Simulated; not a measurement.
**Dielectric function and optical constants of FeCo (Wairauite)**

Aim: the dielectric function of FeCo (Wairauite), and the optical constants that follow from it.

Method: DFT, PBE, plane-wave PAW, default files, scalar-relativistic, independent-particle optical response without local fields.

### Step 1. Set-up

It takes space group Pm-3m (No. 221, cubic). The conventional cell has a = 2.857 Å, b = 2.857 Å, c = 2.857 Å, α = 90.00°, β = 90.00°, γ = 90.00°. Nearest to Co lie 8 Fe at 2.47 Å. Nearest to Fe lie 8 Co at 2.47 Å. Farther neighbours are not listed.

### Step 2. Ground state and bands

First the ground state: is it a metal or has it a gap?

This step: DFT, PBE, plane-wave PAW, default files, scalar-relativistic, ground state.

Contents of input.yaml:

```yaml
crystal:
  lattice:
    - [2.857, 0.0, 0.0]
    - [0.0, 2.857, 0.0]
    - [0.0, 0.0, 2.857]
  atoms:
    - { symbol: Co, position: [0.0, 0.0, 0.0], spin: 2.0 }
    - { symbol: Fe, position: [0.5, 0.5, 0.5], spin: 3.0 }
magnetization:
  spin_polarized: true
kpoints:
  mp_grid: { grid: [8, 8, 8] }
  band_path:
    path:
      - [[0.0, 0.0, 0.0], [0.0, 0.5, 0.0], [0.5, 0.5, 0.0], [0.0, 0.0, 0.0], [0.5, 0.5, 0.5], [0.0, 0.5, 0.0]]
      - [[0.5, 0.5, 0.0], [0.5, 0.5, 0.5]]
    npoints: 10
scf:
  occupations: { method: fermi_dirac, width: 0.05 }
  n_extra_bands: 9
hamiltonian:
  xc: pbe
  pseudopotentials: { kind: paw }
output:
  forces: true
  stress: true
  populations: true
  write_bands: true
  write_density: true
  write_potential: true
  elf: true
  volumetric_format: npy
```

Started as:

```sh
> dft run input.yaml --threads 4 --pin off --max-ram 8192MiB --backend cpu --events-out ev --progress --plain --runs-dir out
```

Numbers of over 12 decimals in the logs are rounded to 6 here.

The log of the run:

```text
scf.n_extra_bands = 9 over 17 filled bands (N_el = 33.0): the run solves 26 bands
Engine: dft, x86_64-unknown-linux-gnu
Pseudopotentials: kind: paw
Pseudopotential: Co, paw, valence charge 17, recommended cutoff 420 eV (normal), Co.paw
Pseudopotential: Fe, paw, valence charge 16, recommended cutoff 420 eV (normal), Fe.paw
Functional definition: PBE
  parameter kappa = 0.804
  parameter beta = 0.066725
  exchange = pbe_x(kappa = kappa, mu = beta*pi^2/3)
  correlation = pbe_c(beta = beta)
Crystal: 2 atoms, lattice volume = 23.320 Å³
Basis set: ecut = 420 eV, 461 PW (Γ), exchange–correlation on 40×40×40 points (8 copies of the dense FFT grid, shifted against one another)
Bands: 26, of which v1, the nominal top of the filled ones, is band 17 counted from 1 (16 counted from 0)
Symmetry: 48 space group operations
Space group: Pm-3m (ITA 221), of the structure as read, at distance tolerance 2.9e-5 Å
Magnetic group: BNS 221.92 (UNI 1594), of the structure as read, at distance tolerance 2.9e-5 Å
k-points: 35 of 512
Non-local potential: Co, projectors of the file, l = 0: 3, l = 1: 2, l = 2: 3, l = 3: 1
Non-local potential: Fe, projectors of the file, l = 0: 3, l = 1: 2, l = 2: 3, l = 3: 1
PAW form: soft (Blöchl's): semilocal exchange-correlation on the pseudo side does not see the compensation charge
PAW one-centre angular grid: Co, 590 points (default); XC on 64 Gauss nodes
PAW one-centre angular grid: Fe, 590 points (default); XC on 64 Gauss nodes
Initial density: superposition of atomic densities (chi_scale 0.1, normalization cell)
Starting moments: Σ|m| = 5 μB on 2 of 2 sites
Initial wavefunctions: pseudopotential atomic-orbital guess
Functional: x = pbe(κ = 0.804, μ = 0.219515), c = pbe(β = 0.066725)
SCF iter   1: F=—  HF=-9606.429462 eV  |F-HF|=—  |Δ(HF+E_count)|=         —  Δρ=9.48e-2 (↑3.33e-2 ↓9.48e-2)  dr2=2.18e0  dr2_m=2.68e-1  M=4.743 μB ∫|m|=4.837 μB  β_m=0.30  ethr=3.10e-3  ⟨swp⟩=5.6  Hψ=7212  notcnv=0  defer=38
Mixer restart at iter 1: flushing history
preconditioner: auto → none  [metal: Δε(μ)=0.071 eV  Ē_g=12.004 eV  σ=0.050 eV  W_gap=0.34  n_scr=6 (ndim 8)  ℏωp=31.7 eV  f_vac=0.000  D(μ)=0.97/eV (n_scr^D=6)  sad-step TF]
SCF iter   2: F=—  HF=-9605.805921 eV  |F-HF|=—  |Δ(HF+E_count)|=   6.24e-1  Δρ=4.72e-2 (↑1.70e-2 ↓4.72e-2)  dr2=2.29e-1  dr2_m=1.94e-1  M=4.768 μB ∫|m|=4.900 μB  β_m=0.39  ethr=3.10e-3  ⟨swp⟩=2.3  Hψ=3136  notcnv=0  defer=174
SCF iter   3: F=—  HF=-9606.325755 eV  |F-HF|=—  |Δ(HF+E_count)|=   5.20e-1  Δρ=1.99e-2 (↑1.99e-2 ↓1.99e-2)  dr2=5.90e-2  dr2_m=6.13e-2  M=4.720 μB ∫|m|=4.902 μB  β_m=0.48  ethr=6.94e-4  ⟨swp⟩=2.5  Hψ=2729  notcnv=0  defer=178
SCF iter   4: F=—  HF=-9606.579855 eV  |F-HF|=—  |Δ(HF+E_count)|=   2.54e-1  Δρ=2.61e-2 (↑1.68e-2 ↓2.61e-2)  dr2=2.48e-1  dr2_m=2.38e-2  M=4.688 μB ∫|m|=4.887 μB  β_m=0.43  ethr=1.79e-4  ⟨swp⟩=2.9  Hψ=3761  notcnv=0  defer=169
SCF iter   5: F=—  HF=-9606.723131 eV  |F-HF|=—  |Δ(HF+E_count)|=   1.43e-1  Δρ=7.14e-3 (↑6.73e-3 ↓7.14e-3)  dr2=2.01e-2  dr2_m=3.66e-3  M=4.650 μB ∫|m|=4.876 μB  β_m=0.72  ethr=1.79e-4  ⟨swp⟩=2.5  Hψ=3106  notcnv=0  defer=169
SCF iter   6: F=—  HF=-9606.772767 eV  |F-HF|=—  |Δ(HF+E_count)|=   4.96e-2  Δρ=1.81e-3 (↑5.23e-4 ↓1.81e-3)  dr2=4.29e-4  dr2_m=1.31e-4  M=4.627 μB ∫|m|=4.872 μB  β_m=0.78  ethr=6.10e-5  ⟨swp⟩=2.0  Hψ=3876  notcnv=0  defer=164
SCF iter   7: F=—  HF=-9606.772862 eV  |F-HF|=—  |Δ(HF+E_count)|=   9.50e-5  Δρ=5.06e-4 (↑4.87e-4 ↓5.06e-4)  dr2=1.16e-4  dr2_m=4.06e-7  M=4.627 μB ∫|m|=4.873 μB  β_m=0.87  ethr=1.30e-6  ⟨swp⟩=2.2  Hψ=2532  notcnv=0  defer=164
SCF iter   8: F=—  HF=-9606.772846 eV  |F-HF|=—  |Δ(HF+E_count)|=   1.55e-5  Δρ=1.82e-4 (↑6.52e-5 ↓1.82e-4)  dr2=9.00e-6  dr2_m=9.92e-7  M=4.627 μB ∫|m|=4.874 μB  β_m=0.93  ethr=3.52e-7  ⟨swp⟩=2.3  Hψ=2715  notcnv=0  defer=164
SCF iter   9: F=—  HF=-9606.772843 eV  |F-HF|=—  |Δ(HF+E_count)|=   2.74e-6  Δρ=4.03e-5 (↑1.53e-5 ↓4.03e-5)  dr2=3.68e-7  dr2_m=7.60e-8  M=4.627 μB ∫|m|=4.874 μB  β_m=0.88  ethr=2.73e-8  ⟨swp⟩=2.0  Hψ=2127  notcnv=0  defer=164
SCF iter  10: F=—  HF=-9606.772843 eV  |F-HF|=—  |Δ(HF+E_count)|=   2.50e-8  Δρ=5.25e-6 (↑2.44e-6 ↓5.25e-6)  dr2=2.24e-9  dr2_m=2.81e-9  M=4.627 μB ∫|m|=4.874 μB  β_m=0.84  ethr=1.12e-9  ⟨swp⟩=2.2  Hψ=2495  notcnv=0  defer=164
SCF iter  11: F=-9606.772843 eV  HF=-9606.772843 eV  |F-HF|=1.18e-9  |Δ(HF+E_count)|=  1.93e-10  Δρ=2.13e-6 (↑1.27e-6 ↓2.13e-6)  dr2=1.51e-9  dr2_m=1.90e-10  M=4.627 μB ∫|m|=4.874 μB  ethr=6.79e-12  ⟨swp⟩=8.7  Hψ=9780  notcnv=0
SCF 1 converged in 11 iterations: F = -9606.772843 eV  dr2 = 1.51e-9
  greatest PAW one-centre occupation: 1.002 electrons in one spin orbital (limit 2), on the Fe atom at site 1 (counted from 0), in its partial waves of l = 1
NSCF: frozen V_eff on 62 k-points
SCF converged after 11 iterations
Magnetization: 4.6267 μB (18.8133 up, 14.1867 down)
Absolute magnetization: 4.8740 μB (∫|ρ↑−ρ↓|, with the PAW one-centre terms)
Spin contamination: 0.0774 ħ² per cell (⟨S²⟩ above its minimum at these occupations)
Per-site moments (μB) at R_I (Å): [(1.856619, 1.020622), (2.863756, 1.020622)]
Free energy (F): -9606.772843 eV
Harris-Foulkes:  -9606.772843 eV  (|F-HF|=1.18e-9)
Internal energy: -9606.763531 eV  (E = F + TS)
E sigma→0 (E₀):  -9606.768187 eV
Entropy (-TS):   -0.009312 eV (-4.656 meV/atom)
Fermi energy:    18.037493 eV
--- Per-component energies (eV) ---
  E_band       = -490.169721
  E_kinetic    = 799.681834
  E_local      = -5032.804335  (includes V_loc(G=0)·N_el)
  E_nonlocal   = 674.715436
  E_hartree    = 2105.927472
  E_xc         = -275.805299
  E_vxc        = -355.500586  (∫ρ·V_xc dr)
  E_paw        = -2882.250250  (= ΣΔE_a)
  E_vpaw       = -788.115196  (= ΣTr[D̂ρ^β])
  E_aug_tail   = 0.000762  (compensation charges beyond the density's cutoff)
  E_ewald      = -4996.229151
  E_smearing   = -0.009312  (= −TS)
  E_closure    = 0.000000  (closes the sum)
  Σ components = -9606.772843   (vs F -9606.772843, Δ=0.00e0)
--- Forces (eV/Å), atoms counted from 1 ---
  atom   1  Co    -0.00000000     0.00000000     0.00000000
  atom   2  Fe     0.00000000    -0.00000000     0.00000000
  max |Σ_I F_I| component: 8.43e-29 eV/Å
--- Stress (GPa, compression-positive) ---
       -1.791639       0.000000       0.000000
        0.000000      -1.791639       0.000000
        0.000000       0.000000      -1.791639
  P = ⅓ Tr σ = -1.7916 GPa (-17.916 kbar)
--- Band table (eV; the first three rows and the last of 70) ---
  k-point 0 ↑: bands = [... 13 lower, 14.9447, 16.0142, 16.0142, 17.1192, 17.1192, 17.1192, 26.9248, 26.9248, ... 5 higher]
  k-point 1 ↑: bands = [... 13 lower, 15.0242, 15.8889, 16.0635, 16.8914, 16.8914, 17.0341, 24.9673, 27.4877, ... 5 higher]
  k-point 2 ↑: bands = [... 13 lower, 15.2516, 15.5290, 16.2046, 16.3659, 16.3659, 16.7932, 21.8231, 29.0074, ... 5 higher]
  k-point 34 ↓: bands = [... 13 lower, 15.8405, 18.7304, 18.7304, 19.6058, 19.6058, 26.3283, 26.3283, 26.3283, ... 5 higher]
--- Löwdin populations: 2 sites ---
  site symbol       q [e]    m [muB]
     0     Co     16.7689     1.8453
     1     Fe     15.7301     2.9234
  spilling = 0.015182 (of n_electrons = 33.000000)
```

Wall time 6.6 s (4 threads of Intel Xeon at 2.50GHz (Skylake/Cascade Lake), shared host); peak memory 0.38 GiB; 17 s of CPU time.

Read-outs, printed or worked out from the files:

* free energy: -9606.7728 eV
* Fermi energy: 18.04 eV
* magnetization: 4.627 μB
* absolute magnetization: 4.874 μB
* site moments: 1.857, 2.864 μB
* electrons: 33
* symmetry operations: 48
* pressure: -1.792 GPa
* volume: 23.32 Å³
* gap on the path: 0 eV

There are states at the Fermi level within the smearing, so the occupations stay smeared and the carriers get a Drude term. The cell is left with a pressure of -1.8 GPa, as it stands unrelaxed at this level.

Both spins together. Electronic bands along the path, in eV, zero at the Fermi level; # counts the bands kept:

| point | #14 | #15 | #16 | #17 | #18 | #19 | #20 | #21 |
| --- | --- | --- | --- | --- | --- | --- | --- | --- |
| Γ | -1.12 | -0.92 | -0.92 | -0.92 | 0.86 | 0.86 | 1.55 | 1.55 |
| halfway | -1.24 | -1.16 | -1.16 | -0.82 | 0.23 | 0.60 | 0.60 | 1.07 |
| X | -1.09 | -1.09 | -1.08 | -0.94 | -0.68 | -0.34 | -0.25 | -0.25 |
| halfway | -1.53 | -1.14 | -1.14 | -0.56 | -0.37 | 0.23 | 0.29 | 1.15 |
| M | -0.68 | -0.22 | -0.22 | -0.12 | -0.12 | 0.57 | 0.65 | 0.84 |
| halfway | -1.70 | -1.41 | -0.92 | -0.80 | 0.08 | 0.40 | 0.55 | 0.93 |
| Γ | -1.12 | -0.92 | -0.92 | -0.92 | 0.86 | 0.86 | 1.55 | 1.55 |
| halfway | -1.93 | -1.52 | -1.52 | -0.93 | 0.79 | 0.79 | 0.94 | 0.94 |
| R | -1.91 | -1.75 | -1.75 | 0.69 | 0.69 | 1.57 | 1.57 | 7.49 |
| halfway | -1.72 | -1.70 | -1.59 | 0.51 | 0.70 | 0.76 | 1.22 | 1.28 |
| X | -1.09 | -1.09 | -1.08 | -0.94 | -0.68 | -0.34 | -0.25 | -0.25 |
| jump to M | -0.68 | -0.22 | -0.22 | -0.12 | -0.12 | 0.57 | 0.65 | 0.84 |
| halfway | -1.77 | -1.47 | -1.47 | 0.66 | 0.67 | 1.14 | 1.54 | 3.04 |
| R | -1.91 | -1.75 | -1.75 | 0.69 | 0.69 | 1.57 | 1.57 | 7.49 |

Spin density in the ac plane at fractional y = 0.000, with atoms of Co within 0.2 Å of it.

Ten even steps from '0' (0.0 e/Å³) to '9' (8.3 e/Å³):
```
641000000000014
210000000000001
000000000000000
000000000000000
000000000000000
000000000000000
000000000000000
000000000000000
000000000000000
000000000000000
000000000000000
000000000000000
210000000000001
641000000000014
962000000000026
```
Atoms in or near the plane, at fractional coordinates: Co at (0.00, 0.00).

ELF in the ac plane at fractional y = 0.000, with atoms of Co within 0.2 Å of it. It is the smooth field of the valence electrons, not physical close to the nuclei.

Ten even steps from '_' (0.12) to '@' (0.99):
```
@@@@##--____..::::..____--##@@
%%##==..____..::::..____..==##
----..______::::::::______..--
__________..::::::::..________
________..::::::::::::..______
__....::::::::::::::::::::....
::::::::::::::::::::::::::::::
::::::::::::::::::::::::::::::
__....::::::::::::::::::::....
________..::::::::::::..______
__________..::::::::..________
----..______::::::::______..--
%%##==..____..::::..____..==##
@@@@##--____..::::..____--##@@
@@@@%%--______::::______--%%@@
```
Atoms in or near the plane, at fractional coordinates: Co at (0.00, 0.00).

### Step 3. Spectrum

The spectrum is a sum over vertical transitions between filled and empty bands at the fixed density, so many empty bands are needed.

This step: DFT, PBE, plane-wave PAW, default files, scalar-relativistic, independent-particle optical response without local fields.

input.yaml, the sections that differ from step 2:

```yaml
kpoints:
  mp_grid: { grid: [10, 10, 10] }
scf:
  occupations: { method: fermi_dirac, width: 0.05 }
output:
  optics:
    e_range: [0, 20]
    de: 0.05
    sigma: 0.1
    drude_damping: 0.05
    nscf_kmesh: { grid: [12, 12, 12] }
    bands: { spectra_wanted_up_to: 20 }
# crystal, magnetization, hamiltonian: as in step 2
```

The log of the run:

```text
[...]
Crystal: 2 atoms, lattice volume = 23.320 Å³
Basis set: ecut = 420 eV, 461 PW (Γ)
Bands: 23, of which v1, the nominal top of the filled ones, is band 17 counted from 1 (16 counted from 0)
Symmetry: 48 space group operations
[...]
k-points: 56 of 1000
[...]
Starting moments: Σ|m| = 5 μB on 2 of 2 sites
[...]
SCF iter   1: F=—  HF=-9606.343564 eV  |F-HF|=—  |Δ(HF+E_count)|=         —  Δρ=8.94e-2 (↑3.17e-2 ↓8.94e-2)  dr2=1.92e0  dr2_m=2.47e-1  M=4.721 μB ∫|m|=4.809 μB  β_m=0.30  ethr=3.10e-3  ⟨swp⟩=5.1  Hψ=9632  notcnv=0
[...]
SCF iter  14: F=-9606.773595 eV  HF=-9606.773595 eV  |F-HF|=1.82e-12  |Δ(HF+E_count)|=    0.00e0  Δρ=1.84e-8 (↑1.19e-8 ↓1.84e-8)  dr2=1.21e-13  dr2_m=4.16e-15  M=4.567 μB ∫|m|=4.829 μB  ethr=1.00e-12  ⟨swp⟩=2.8  Hψ=6374  notcnv=0
SCF 1 converged in 14 iterations: F = -9606.773595 eV  dr2 = 1.21e-13
[...]
NSCF: frozen V_eff on 84 k-points
output.optics: what the bands over the 36 summed would add to eps1, eps2 and the energy-loss function is held between a lower and an upper bound (6 Lanczos steps). eps1, eps2 and their loss function (loss_summed_bands) are given on every row as the summed bands alone make them. Along an axis, on a row where the two bounds hold the loss function to about 1 % of the greater of itself and 0.5 % of |1/eps|, its cell (loss_completed) is given, with the completed eps1 and eps2 that it is formed of (a cell that is left empty reads nan in the table and null in the record). The two bounds hold it so along every axis on all 400 rows up to 20.000 eV. [rest of the remark cut]
SCF converged after 14 iterations
Magnetization: 4.5670 μB (18.7835 up, 14.2165 down)
Absolute magnetization: 4.8294 μB (∫|ρ↑−ρ↓|, with the PAW one-centre terms)
[...]
Per-site moments (μB) at R_I (Å): [(1.836190, 1.020622), (2.833150, 1.020622)]
Free energy (F): -9606.773595 eV
[...]
Internal energy: -9606.762779 eV  (E = F + TS)
E sigma→0 (E₀):  -9606.768187 eV
Entropy (-TS):   -0.010816 eV (-5.408 meV/atom)
Fermi energy:    18.075614 eV
[...]
--- Band table (eV; the first three rows and the last of 112) ---
  k-point 0 ↑: bands = [... 13 lower, 14.9660, 16.0332, 16.0332, 17.1409, 17.1409, 17.1409, 26.9335, 26.9335, ... 2 higher]
  k-point 1 ↑: bands = [... 13 lower, 15.0171, 15.9526, 16.0650, 16.9910, 16.9910, 17.0861, 25.5644, 27.2981, ... 2 higher]
  k-point 2 ↑: bands = [... 13 lower, 15.1661, 15.7172, 16.1563, 16.6139, 16.6139, 16.9276, 23.0881, 28.3144, ... 2 higher]
  k-point 55 ↓: bands = [... 13 lower, 15.8351, 18.7201, 18.7201, 19.6086, 19.6086, 26.3215, 26.3215, 26.3215, ... 2 higher]
```

It took 1.8 min on 4 threads; peak memory 1.5 GiB.

Read-outs, printed or worked out from the files:

| Item | Value |
| --- | --- |
| magnetization | 4.567 μB |
| absolute magnetization | 4.829 μB |
| site moments | 1.836, 2.833 μB |
| main peak of the optical conductivity above 1 eV, first axis | 2.477 eV |
| Drude plasma energy, first axis | 6.411 eV |
| bands summed | 36 |
| spectra valid up to | 31.31 eV |
| program's estimate of the k-sum error in Im epsilon | 0.08 % |
| electrons in the f-sum | 13.65 |

(Part 1 of 2 ends here.)

[Logs are printed without paths, hosts, clocks, repeated set-up lines and the standing remarks that a program may print on its own settings, such as how far it seeks lower states.]

[Hosts, paths, dates, database ids (printed as entryN), source tags and the programs' standing remarks are cut or masked in the printed files.]
